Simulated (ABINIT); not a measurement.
SrMg2Bi2 (P-3m1), treated twice.

```xyz
5
Lattice="4.8297 0.0000 0.0000 -2.4149 4.1827 0.0000 0.0000 0.0000 7.9829" Properties=species:S:1:pos:R:3 pbc="T T T"
Sr    0.0000    0.0000    0.0000
Mg    2.4149    1.3942    2.9939
Mg    0.0000    2.7884    4.9890
Bi    2.4149    1.3942    5.9611
Bi    0.0000    2.7884    2.0218
```

The cell and positions are those that the Materials Project relaxed with its own functionals (PBE, PBE+U or r2SCAN), kept fixed. Spin-orbit coupling is left out unless a run names it.

The first (ABINIT, G0W0 on PBEsol, norm-conserving files, 3×3×1 mesh, 144 bands, screening to 106.1 eV, Godby-Needs plasmon pole) moved the gap on the mesh from 0.41 eV to 0.87 eV.

Q: What gap does the second give (ABINIT, evGW0 on PBEsol, norm-conserving files, 3×3×1 mesh, 144 bands, screening to 106.1 eV, Godby-Needs plasmon pole, carried to self-consistency)?

0.91 eV, that is +0.05 eV from the first. Updating the levels in G widens the gap a little.

The 3×3×1 mesh is coarse for this cell, which bears on the long-range parts of exchange and screening.

Where an edge is built on 6p states of lead, bismuth or thallium, scalar-relativistic gaps usually stand too wide, by a few tenths to over one eV.

Wall times in the study that this comes from, which may hold more runs than are used here (ABINIT, PBEsol, SrMg2Bi2, 5 atoms, cutoff 38 Ha), all on 8 MPI ranks of Arm Neoverse V1, shared host:

| run | k-mesh | bands | screening cutoff | frequencies | runs | wall time |
| --- | --- | --- | --- | --- | --- | --- |
| SCF | 6×6×4 | – | – | – | 1 | 93 s |
| states at fixed density | 3×3×1 | 158 | – | – | 1 | 76 s |
| screening | 3×3×1 | 144 | 3.9 Ha | plasmon pole | 1 | 24 s |
| G0W0 self-energy | 3×3×1 | 144 | 3.9 Ha | plasmon pole | 1 | 6.7 s |
| evGW0 self-energy, one cycle | 3×3×1 | 144 | 3.9 Ha | plasmon pole | 3 | 28 s each |

Each time is that of one step. Some steps read the files of earlier runs, which need not all be listed here.

[Paths, hosts, dates, memory and timing lines, banners, echoed tables and standing remarks are left out of the program output.]

[Logs are printed without paths, hosts, clocks, repeated set-up lines and the standing remarks that a program may print on its own settings, such as how far it seeks lower states.]

[Runs of the session that timed out or met a known fault of the program may be left out.]

[Hosts, paths, dates, database ids (printed as entryN), source tags and the programs' standing remarks are cut or masked in the printed files.]

[G0W0 gaps are taken among the corrected bands and points alone; a level outside them can change the order at an edge.]

[Where the unnamed code stands beside ABINIT at settings called matched, ABINIT's density can come from a denser mesh and the files from another edition; pairs whose starting gaps differed by over 0.03 eV were left out, so agreement reads better than it is.]
